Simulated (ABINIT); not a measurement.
# RbBr (Pm-3m): a self-consistent loop beyond G0W0, cycle by cycle, part 2 of 3

Aim: iterate the self-energy on RbBr (Pm-3m) and follow the gap from cycle to cycle.

ABINIT 10.8.3; LDA and many-body steps on it, plane waves. Known limits of the many-body steps: not at the basis limit; no spin-orbit coupling; coarse k mesh.

So far. Step 5 (evGW0, cycle 1): Against G0W0 in ABINIT (4×4×4 mesh, 54 bands, screening to 106.1 eV, Godby-Needs plasmon pole), the gap moves by +0.495 eV. This first cycle still uses the starting levels; it takes the full correction, at all points of the mesh, and its linearised value is 6.118 eV. Step 6 (evGW0, cycle 2): Against the cycle before, the gap moves by −0.130 eV.

## (7) evGW0, cycle 3

Level of this step: evGW0 on LDA, plane waves, norm-conserving pseudopotentials (ABINIT).

run.abi reads:

```
acell 3*1.0 Angstrom
rprim 
  4.126077300000 0.000000000000 0.000000000000
  0.000000000000 4.126077300000 0.000000000000
  0.000000000000 0.000000000000 4.126077300000
ntypat 2
znucl 37 35
natom 2
typat 1 2
xred 
  0.000000000000 0.000000000000 0.000000000000
  0.500000000000 0.500000000000 0.500000000000
pp_dirpath "pseudos"
pseudos "Rb.upf, Br.upf"
ecut 18
ngkpt 4 4 4
nshiftk 1
shiftk 0 0 0
kptopt 1
chksymbreak 0
istwfk *1
occopt 1
irdwfk 1
optdriver 4
nband 54
gwcalctyp 10
ecutsigx 18
symsigma 1
nkptgw 10
kptgw 
  0.0000000000 0.0000000000 0.0000000000
  0.2500000000 0.0000000000 0.0000000000
  0.5000000000 0.0000000000 0.0000000000
  0.2500000000 0.2500000000 0.0000000000
  0.5000000000 0.2500000000 0.0000000000
  0.5000000000 0.5000000000 0.0000000000
  0.2500000000 0.2500000000 0.2500000000
  0.5000000000 0.2500000000 0.2500000000
  0.5000000000 0.5000000000 0.2500000000
  0.5000000000 0.5000000000 0.5000000000
bdgw 
  1 14
  1 14
  1 14
  1 14
  1 14
  1 14
  1 14
  1 14
  1 14
  1 14
ecuteps 3.9
irdscr 1
ppmodel 1
irdqps 1
indata_prefix "in"
outdata_prefix "out"
tmpdata_prefix "tmp"
```

Run with:

```
$ OMP_NUM_THREADS=1 mpirun -n 4 abinit run.abi > log
```

The log of the run:

```text
.Version 10.8.3 of ABINIT. v10.8.2 released Aug 2026.

 Symmetries : space group Pm -3 m (#221); Bravais cP (primitive cubic)
[... echo of the input left out ...]
== DATASET  1 ==================================================================
-   mpi_nproc: 4, omp_nthreads: 1 (-1 if OMP is not activated)

--- !DatasetInfo
iteration_state: {dtset: 1, }
dimensions: {natom: 2, nkpt: 10, mband: 54, nsppol: 1, nspinor: 1, nspden: 1, mpw: 1750, }
cutoff_energies: {ecut:  18.0, pawecutdg:  -1.0, }
[...]
.  kptgw no:  3; Maximum DeltaE = (   1.450   0.471) for band index:  1
[...]
.  kptgw no:  9; Maximum DeltaE = (   1.463   0.247) for band index:  1
.  kptgw no: 10; Maximum DeltaE = (   1.449   0.271) for band index:  1

== END DATASET(S) ==============================================================
================================================================================

 -outvars: echo values of variables after computation  --------
           etotal      0.0000000000E+00
            nband          54
             nkpt          10
          spgroup         221
 [... the other variables as echoed above ...]

 Calculation completed.
```

Wall time 72 s (4 MPI ranks of Arm Neoverse V1, shared host); peak memory 0.67 GiB; 4.8 min of CPU time.

Numbers from this step:

- quasiparticle gap on the mesh: 6.483 eV
- gap of the density functional on the mesh: 3.673 eV
- k of the valence top: 0.5, 0.5, 0
- k of the conduction bottom: 0, 0, 0
- least direct quasiparticle gap on the computed points: 6.662 eV

Against the cycle before, the gap moves by +0.000 eV.

## (8) Screening, 4×4×4 mesh, 54 bands, screening to 106.1 eV

This step: RPA screening on LDA, plane waves, norm-conserving pseudopotentials.

run.abi reads:

```
acell 3*1.0 Angstrom
rprim 
  4.126077300000 0.000000000000 0.000000000000
  0.000000000000 4.126077300000 0.000000000000
  0.000000000000 0.000000000000 4.126077300000
ntypat 2
znucl 37 35
natom 2
typat 1 2
xred 
  0.000000000000 0.000000000000 0.000000000000
  0.500000000000 0.500000000000 0.500000000000
pp_dirpath "pseudos"
pseudos "Rb.upf, Br.upf"
ecut 18
ngkpt 4 4 4
nshiftk 1
shiftk 0 0 0
kptopt 1
chksymbreak 0
istwfk *1
occopt 1
irdwfk 1
optdriver 3
nband 54
ecuteps 3.9
inclvkb 2
awtr 1
symchi 1
gwcalctyp 10
mbpt_sciss 3.013 eV
nqptdm 1
qptdm 
  0 0 0
indata_prefix "in"
outdata_prefix "out"
tmpdata_prefix "tmp"
```

The log of the run:

```text
.Version 10.8.3 of ABINIT. v10.8.2 released Aug 2026.

 Symmetries : space group Pm -3 m (#221); Bravais cP (primitive cubic)
[... echo of the input left out ...]
== DATASET  1 ==================================================================
-   mpi_nproc: 4, omp_nthreads: 1 (-1 if OMP is not activated)

--- !DatasetInfo
iteration_state: {dtset: 1, }
dimensions: {natom: 2, nkpt: 10, mband: 54, nsppol: 1, nspinor: 1, nspden: 1, mpw: 1750, }
cutoff_energies: {ecut:  18.0, pawecutdg:  -1.0, }
electrons: {nelect:   1.60000000E+01, charge:   0.00000000E+00, occopt:   1.00000000E+00, tsmear:   1.00000000E-02, }

 SCREENING: Calculation of the susceptibility and dielectric matrices

 Based on a program developped by R.W. Godby, V. Olevano, G. Onida, and L. Reining.
 Incorporated in ABINIT by V. Olevano, G.-M. Rignanese, and M. Torrent.
.Using double precision arithmetic ; gwpc =  8

[... cell and pseudopotentials left out ...]
--------------------------------------------------------------------------------

 ==== K-mesh for the wavefunctions ====
 Number of points in the irreducible wedge :    10
[... list of points left out ...]
 Together with 48 symmetry operations and time-reversal symmetry
 yields    64 points in the full Brillouin Zone.

 ==== Q-mesh for the screening function ====
 Number of points in the irreducible wedge :    10
[... list of points left out ...]
 Together with 48 symmetry operations and time-reversal symmetry
 yields    64 points in the full Brillouin Zone.

 setmesh: FFT mesh size selected  =    24x   24x   24
          total number of points  =        13824

 vcoul_init : cutoff-mode = AUXILIARY_FUNCTION
 q-points for optical limit:   1
     1)      0.000010    0.000020    0.000030

 Dielectric matrix will be calculated only for some
 selected q points provided by the user through the input variables
 nqptdm and qptdm

- screening: taking advantage of time-reversal symmetry
- Maximum band index for partially occupied states nbvw = 8
- Remaining bands to be divided among processors   nbcw = 46
- Number of bands treated by each node ~11

 rdqps: reading QP wavefunctions of the previous step
        looking for file in_QPS
 file not found, 1st iteration initialized with KS eigenelements

 screening : performing a first self-consistency
 update of the energies in W by a scissor operator
 applying a scissor operator of [eV] :   3.013

 Number of electrons calculated from density =   16.0000; Expected =   16.0000
 average of density, n =  0.033753
 r_s =    1.9196
 omega_plasma =   17.7219 [eV]

 calculating chi0 at frequencies [eV] :
  1    0.000000E+00    0.000000E+00
  2    0.000000E+00    1.772194E+01

--------------------------------------------------------------------------------
  q-point number  1        q = ( 0.000000, 0.000000, 0.000000) [r.l.u.]
--------------------------------------------------------------------------------
[... chi0 elements left out ...]
 For q-point:  0.000010 0.000020 0.000030
  dielectric constant =   2.4182
  dielectric constant without local fields =   2.7729

  Average fulfillment of the sum rule on Im[epsilon] for q-point    1 :     77.35  [%]
[... wings left out ...]
== END DATASET(S) ==============================================================
================================================================================

 -outvars: echo values of variables after computation  --------
           etotal      0.0000000000E+00
            nband          54
             nkpt          10
          spgroup         221
 [... the other variables as echoed above ...]

 Calculation completed.
```

It took 3.2 s on 4 MPI ranks; peak memory 0.45 GiB.

Numbers from this step:

- ε∞ with local fields, on this mesh, along the program's q direction: 2.418
- the same without local fields: 2.773
- plasma frequency: 17.72 eV
- plane waves in the screening matrix: 179

This screening uses the functional's bands under a rigid shift, the mean opening of the cycle before.

## (9) Screening, 4×4×4 mesh, 54 bands, screening to 106.1 eV

This step: RPA screening on LDA from quasiparticle energies, plane waves, norm-conserving pseudopotentials.

Changes to run.abi since step 8:

```diff
@@ -29,7 +29,15 @@
 symchi 1
+irdqps 1
 gwcalctyp 10
-mbpt_sciss 3.013 eV
-nqptdm 1
+nqptdm 9
 qptdm 
-  0 0 0
+  0.2500000000 0.0000000000 0.0000000000
+  0.5000000000 0.0000000000 0.0000000000
+  0.2500000000 0.2500000000 0.0000000000
+  0.5000000000 0.2500000000 0.0000000000
+  0.5000000000 0.5000000000 0.0000000000
+  0.2500000000 0.2500000000 0.2500000000
+  0.5000000000 0.2500000000 0.2500000000
+  0.5000000000 0.5000000000 0.2500000000
+  0.5000000000 0.5000000000 0.5000000000
 indata_prefix "in"
```

mrgscr.stdin reads:

```
2
merged
q0_SCR
out_SCR
1
```

Run with:

```
$ OMP_NUM_THREADS=1 mpirun -n 4 abinit run.abi > log; mrgscr < mrgscr.stdin
```

The log of the run:

```text
.Version 10.8.3 of ABINIT. v10.8.2 released Aug 2026.

 Symmetries : space group Pm -3 m (#221); Bravais cP (primitive cubic)
[... echo of the input left out ...]
== DATASET  1 ==================================================================
-   mpi_nproc: 4, omp_nthreads: 1 (-1 if OMP is not activated)

--- !DatasetInfo
iteration_state: {dtset: 1, }
dimensions: {natom: 2, nkpt: 10, mband: 54, nsppol: 1, nspinor: 1, nspden: 1, mpw: 1750, }
cutoff_energies: {ecut:  18.0, pawecutdg:  -1.0, }
[...]
q-point number  1        q = ( 0.250000, 0.000000, 0.000000) [r.l.u.]
--------------------------------------------------------------------------------
[... chi0 elements left out ...]
  Average fulfillment of the sum rule on Im[epsilon] for q-point    2 :    103.32  [%]

--------------------------------------------------------------------------------
  q-point number  2        q = ( 0.500000, 0.000000, 0.000000) [r.l.u.]
--------------------------------------------------------------------------------
[... chi0 elements left out ...]
  Average fulfillment of the sum rule on Im[epsilon] for q-point    3 :     91.73  [%]

 [... 7 further q-points ...]
```

Elapsed: 9.8 s, on 4 MPI ranks; peak memory 0.45 GiB.

This step gave:

```
plasma frequency                    : 17.72 eV
plane waves in the screening matrix : 179
```

This screening reads the quasiparticle levels of the cycle before.

## (10) evGW, cycle 1

This step: evGW on LDA, plane waves, norm-conserving pseudopotentials.

Changes to run.abi since step 9:

```diff
@@ -23,12 +23,10 @@
 irdwfk 1
-optdriver 3
+optdriver 4
 nband 54
-ecuteps 3.9
-inclvkb 2
-awtr 1
-symchi 1
-irdqps 1
 gwcalctyp 10
-nqptdm 9
-qptdm 
+ecutsigx 18
+symsigma 1
+nkptgw 10
+kptgw 
+  0.0000000000 0.0000000000 0.0000000000
   0.2500000000 0.0000000000 0.0000000000
@@ -42,2 +40,17 @@
   0.5000000000 0.5000000000 0.5000000000
+bdgw 
+  1 14
+  1 14
+  1 14
+  1 14
+  1 14
+  1 14
+  1 14
+  1 14
+  1 14
+  1 14
+ecuteps 3.9
+irdscr 1
+ppmodel 1
+irdqps 1
 indata_prefix "in"
```

Run with:

```
$ OMP_NUM_THREADS=1 mpirun -n 4 abinit run.abi > log
```

The log of the run:

```text
.Version 10.8.3 of ABINIT. v10.8.2 released Aug 2026.

 Symmetries : space group Pm -3 m (#221); Bravais cP (primitive cubic)
[... echo of the input left out ...]
== DATASET  1 ==================================================================
-   mpi_nproc: 4, omp_nthreads: 1 (-1 if OMP is not activated)

--- !DatasetInfo
iteration_state: {dtset: 1, }
dimensions: {natom: 2, nkpt: 10, mband: 54, nsppol: 1, nspinor: 1, nspden: 1, mpw: 1750, }
cutoff_energies: {ecut:  18.0, pawecutdg:  -1.0, }
[...]
.  kptgw no:  3; Maximum DeltaE = (  -3.267  -0.170) for band index:  1
[...]
.  kptgw no:  9; Maximum DeltaE = (  -5.360  -0.095) for band index:  1
.  kptgw no: 10; Maximum DeltaE = (  -4.812  -0.152) for band index:  1

== END DATASET(S) ==============================================================
================================================================================

 -outvars: echo values of variables after computation  --------
           etotal      0.0000000000E+00
            nband          54
             nkpt          10
          spgroup         221
 [... the other variables as echoed above ...]

 Calculation completed.
```

Elapsed: 73 s, on 4 MPI ranks; peak memory 0.67 GiB; 4.8 min of CPU time.

This step gave:

```
quasiparticle gap on the mesh                         : 7.033 eV
gap of the density functional on the mesh             : 3.673 eV
k of the valence top                                  : 0.5, 0.5, 0
k of the conduction bottom                            : 0, 0, 0
least direct quasiparticle gap on the computed points : 7.212 eV
```

Against G0W0 in ABINIT (4×4×4 mesh, 54 bands, screening to 106.1 eV, Godby-Needs plasmon pole), the gap moves by +0.915 eV.

## (11) Screening, 4×4×4 mesh, 54 bands, screening to 106.1 eV

This step: RPA screening on LDA, plane waves, norm-conserving pseudopotentials.

run.abi reads:

```
acell 3*1.0 Angstrom
rprim 
  4.126077300000 0.000000000000 0.000000000000
  0.000000000000 4.126077300000 0.000000000000
  0.000000000000 0.000000000000 4.126077300000
ntypat 2
znucl 37 35
natom 2
typat 1 2
xred 
  0.000000000000 0.000000000000 0.000000000000
  0.500000000000 0.500000000000 0.500000000000
pp_dirpath "pseudos"
pseudos "Rb.upf, Br.upf"
ecut 18
ngkpt 4 4 4
nshiftk 1
shiftk 0 0 0
kptopt 1
chksymbreak 0
istwfk *1
occopt 1
irdwfk 1
optdriver 3
nband 54
ecuteps 3.9
inclvkb 2
awtr 1
symchi 1
gwcalctyp 10
mbpt_sciss 3.604 eV
nqptdm 1
qptdm 
  0 0 0
indata_prefix "in"
outdata_prefix "out"
tmpdata_prefix "tmp"
```

The log of the run:

```text
.Version 10.8.3 of ABINIT. v10.8.2 released Aug 2026.

 Symmetries : space group Pm -3 m (#221); Bravais cP (primitive cubic)
[... echo of the input left out ...]
== DATASET  1 ==================================================================
-   mpi_nproc: 4, omp_nthreads: 1 (-1 if OMP is not activated)

--- !DatasetInfo
iteration_state: {dtset: 1, }
dimensions: {natom: 2, nkpt: 10, mband: 54, nsppol: 1, nspinor: 1, nspden: 1, mpw: 1750, }
cutoff_energies: {ecut:  18.0, pawecutdg:  -1.0, }
[...]
[... chi0 elements left out ...]
 For q-point:  0.000010 0.000020 0.000030
  dielectric constant =   2.3576
  dielectric constant without local fields =   2.6894

  Average fulfillment of the sum rule on Im[epsilon] for q-point    1 :     79.08  [%]
[... wings left out ...]
== END DATASET(S) ==============================================================
================================================================================

 -outvars: echo values of variables after computation  --------
           etotal      0.0000000000E+00
            nband          54
             nkpt          10
          spgroup         221
 [... the other variables as echoed above ...]

 Calculation completed.
```

The job ended after 3.3 s (4 MPI ranks; peak memory 0.44 GiB).

This step gave:

- ε∞ with local fields, on this mesh, along the program's q direction: 2.358
- the same without local fields: 2.689
- plasma frequency: 17.72 eV
- plane waves in the screening matrix: 179

This screening uses the functional's bands under a rigid shift, the mean opening of the cycle before.

## (12) Screening, 4×4×4 mesh, 54 bands, screening to 106.1 eV

This step: RPA screening on LDA from quasiparticle energies, plane waves, norm-conserving pseudopotentials.

Changes to run.abi since step 11:

```diff
@@ -29,7 +29,15 @@
 symchi 1
+irdqps 1
 gwcalctyp 10
-mbpt_sciss 3.604 eV
-nqptdm 1
+nqptdm 9
 qptdm 
-  0 0 0
+  0.2500000000 0.0000000000 0.0000000000
+  0.5000000000 0.0000000000 0.0000000000
+  0.2500000000 0.2500000000 0.0000000000
+  0.5000000000 0.2500000000 0.0000000000
+  0.5000000000 0.5000000000 0.0000000000
+  0.2500000000 0.2500000000 0.2500000000
+  0.5000000000 0.2500000000 0.2500000000
+  0.5000000000 0.5000000000 0.2500000000
+  0.5000000000 0.5000000000 0.5000000000
 indata_prefix "in"
```

mrgscr.stdin is that of step 9.

Run with:

```
$ OMP_NUM_THREADS=1 mpirun -n 4 abinit run.abi > log; mrgscr < mrgscr.stdin
```

The log of the run:

```text
.Version 10.8.3 of ABINIT. v10.8.2 released Aug 2026.

 Symmetries : space group Pm -3 m (#221); Bravais cP (primitive cubic)
[... echo of the input left out ...]
== DATASET  1 ==================================================================
-   mpi_nproc: 4, omp_nthreads: 1 (-1 if OMP is not activated)

--- !DatasetInfo
iteration_state: {dtset: 1, }
dimensions: {natom: 2, nkpt: 10, mband: 54, nsppol: 1, nspinor: 1, nspden: 1, mpw: 1750, }
cutoff_energies: {ecut:  18.0, pawecutdg:  -1.0, }
[...]
q-point number  1        q = ( 0.250000, 0.000000, 0.000000) [r.l.u.]
--------------------------------------------------------------------------------
[... chi0 elements left out ...]
  Average fulfillment of the sum rule on Im[epsilon] for q-point    2 :    106.27  [%]

--------------------------------------------------------------------------------
  q-point number  2        q = ( 0.500000, 0.000000, 0.000000) [r.l.u.]
--------------------------------------------------------------------------------
[... chi0 elements left out ...]
  Average fulfillment of the sum rule on Im[epsilon] for q-point    3 :     94.01  [%]

 [... 7 further q-points ...]
```

It took 9.8 s on 4 MPI ranks; peak memory 0.45 GiB; 39 s of CPU time.

Numbers from this step:

| Property | Result |
| --- | --- |
| plasma frequency | 17.72 eV |
| plane waves in the screening matrix | 179 |

This screening reads the quasiparticle levels of the cycle before.

## (13) evGW, cycle 2

This step: evGW on LDA, plane waves, norm-conserving pseudopotentials.

Changes to run.abi since step 12:

```diff
@@ -23,12 +23,10 @@
 irdwfk 1
-optdriver 3
+optdriver 4
 nband 54
-ecuteps 3.9
-inclvkb 2
-awtr 1
-symchi 1
-irdqps 1
 gwcalctyp 10
-nqptdm 9
-qptdm 
+ecutsigx 18
+symsigma 1
+nkptgw 10
+kptgw 
+  0.0000000000 0.0000000000 0.0000000000
   0.2500000000 0.0000000000 0.0000000000
@@ -42,2 +40,17 @@
   0.5000000000 0.5000000000 0.5000000000
+bdgw 
+  1 14
+  1 14
+  1 14
+  1 14
+  1 14
+  1 14
+  1 14
+  1 14
+  1 14
+  1 14
+ecuteps 3.9
+irdscr 1
+ppmodel 1
+irdqps 1
 indata_prefix "in"
```

Run with:

```
$ OMP_NUM_THREADS=1 mpirun -n 4 abinit run.abi > log
```

The log of the run:

```text
.Version 10.8.3 of ABINIT. v10.8.2 released Aug 2026.

 Symmetries : space group Pm -3 m (#221); Bravais cP (primitive cubic)
[... echo of the input left out ...]
== DATASET  1 ==================================================================
-   mpi_nproc: 4, omp_nthreads: 1 (-1 if OMP is not activated)

--- !DatasetInfo
iteration_state: {dtset: 1, }
dimensions: {natom: 2, nkpt: 10, mband: 54, nsppol: 1, nspinor: 1, nspden: 1, mpw: 1750, }
cutoff_energies: {ecut:  18.0, pawecutdg:  -1.0, }
[...]
.  kptgw no:  3; Maximum DeltaE = (   4.532   0.324) for band index:  1
[...]
.  kptgw no:  9; Maximum DeltaE = (   4.383   0.203) for band index:  1
.  kptgw no: 10; Maximum DeltaE = (   3.690   0.131) for band index:  1

== END DATASET(S) ==============================================================
================================================================================

 -outvars: echo values of variables after computation  --------
           etotal      0.0000000000E+00
            nband          54
             nkpt          10
          spgroup         221
 [... the other variables as echoed above ...]

 Calculation completed.
```

The job ended after 72 s (4 MPI ranks; peak memory 0.67 GiB; 4.8 min of CPU time).

Numbers from this step:

| Item | Value |
| --- | --- |
| quasiparticle gap on the mesh | 7.076 eV |
| gap of the density functional on the mesh | 3.673 eV |
| k of the valence top | 0.5, 0.5, 0 |
| k of the conduction bottom | 0, 0, 0 |
| least direct quasiparticle gap on the computed points | 7.258 eV |

Against the cycle before, the gap moves by +0.043 eV.

## (14) Screening, 4×4×4 mesh, 54 bands, screening to 106.1 eV

This step: RPA screening on LDA, plane waves, norm-conserving pseudopotentials.

run.abi reads:

```
acell 3*1.0 Angstrom
rprim 
  4.126077300000 0.000000000000 0.000000000000
  0.000000000000 4.126077300000 0.000000000000
  0.000000000000 0.000000000000 4.126077300000
ntypat 2
znucl 37 35
natom 2
typat 1 2
xred 
  0.000000000000 0.000000000000 0.000000000000
  0.500000000000 0.500000000000 0.500000000000
pp_dirpath "pseudos"
pseudos "Rb.upf, Br.upf"
ecut 18
ngkpt 4 4 4
nshiftk 1
shiftk 0 0 0
kptopt 1
chksymbreak 0
istwfk *1
occopt 1
irdwfk 1
optdriver 3
nband 54
ecuteps 3.9
inclvkb 2
awtr 1
symchi 1
gwcalctyp 10
mbpt_sciss 3.648 eV
nqptdm 1
qptdm 
  0 0 0
indata_prefix "in"
outdata_prefix "out"
tmpdata_prefix "tmp"
```

The log of the run:

```text
.Version 10.8.3 of ABINIT. v10.8.2 released Aug 2026.

 Symmetries : space group Pm -3 m (#221); Bravais cP (primitive cubic)
[... echo of the input left out ...]
== DATASET  1 ==================================================================
-   mpi_nproc: 4, omp_nthreads: 1 (-1 if OMP is not activated)

--- !DatasetInfo
iteration_state: {dtset: 1, }
dimensions: {natom: 2, nkpt: 10, mband: 54, nsppol: 1, nspinor: 1, nspden: 1, mpw: 1750, }
cutoff_energies: {ecut:  18.0, pawecutdg:  -1.0, }
[...]
[... chi0 elements left out ...]
 For q-point:  0.000010 0.000020 0.000030
  dielectric constant =   2.3533
  dielectric constant without local fields =   2.6835

  Average fulfillment of the sum rule on Im[epsilon] for q-point    1 :     79.21  [%]
[... wings left out ...]
== END DATASET(S) ==============================================================
================================================================================

 -outvars: echo values of variables after computation  --------
           etotal      0.0000000000E+00
            nband          54
             nkpt          10
          spgroup         221
 [... the other variables as echoed above ...]

 Calculation completed.
```

Wall time 3.2 s (4 MPI ranks); peak memory 0.45 GiB.

Numbers from this step:

```yaml
eps_infinity_with_local_fields_on_this_mesh_along_the_program_s_q_direction: 2.353
the_same_without_local_fields: 2.683
plasma_frequency: 17.72 eV
plane_waves_in_the_screening_matrix: 179
```

This screening uses the functional's bands under a rigid shift, the mean opening of the cycle before.

(Continued in part 3 of 3.)

[Paths, hosts, dates, memory and timing lines, banners, echoed tables and standing remarks are left out of the program output.]

[Logs are printed without paths, hosts, clocks, repeated set-up lines and the standing remarks that a program may print on its own settings, such as how far it seeks lower states.]

[Runs of the session that timed out or met a known fault of the program may be left out.]

[Hosts, paths, dates, database ids (printed as entryN), source tags and the programs' standing remarks are cut or masked in the printed files.]

[G0W0 gaps are taken among the corrected bands and points alone; a level outside them can change the order at an edge.]

[Where the unnamed code stands beside ABINIT at settings called matched, ABINIT's density can come from a denser mesh and the files from another edition; pairs whose starting gaps differed by over 0.03 eV were left out, so agreement reads better than it is.]
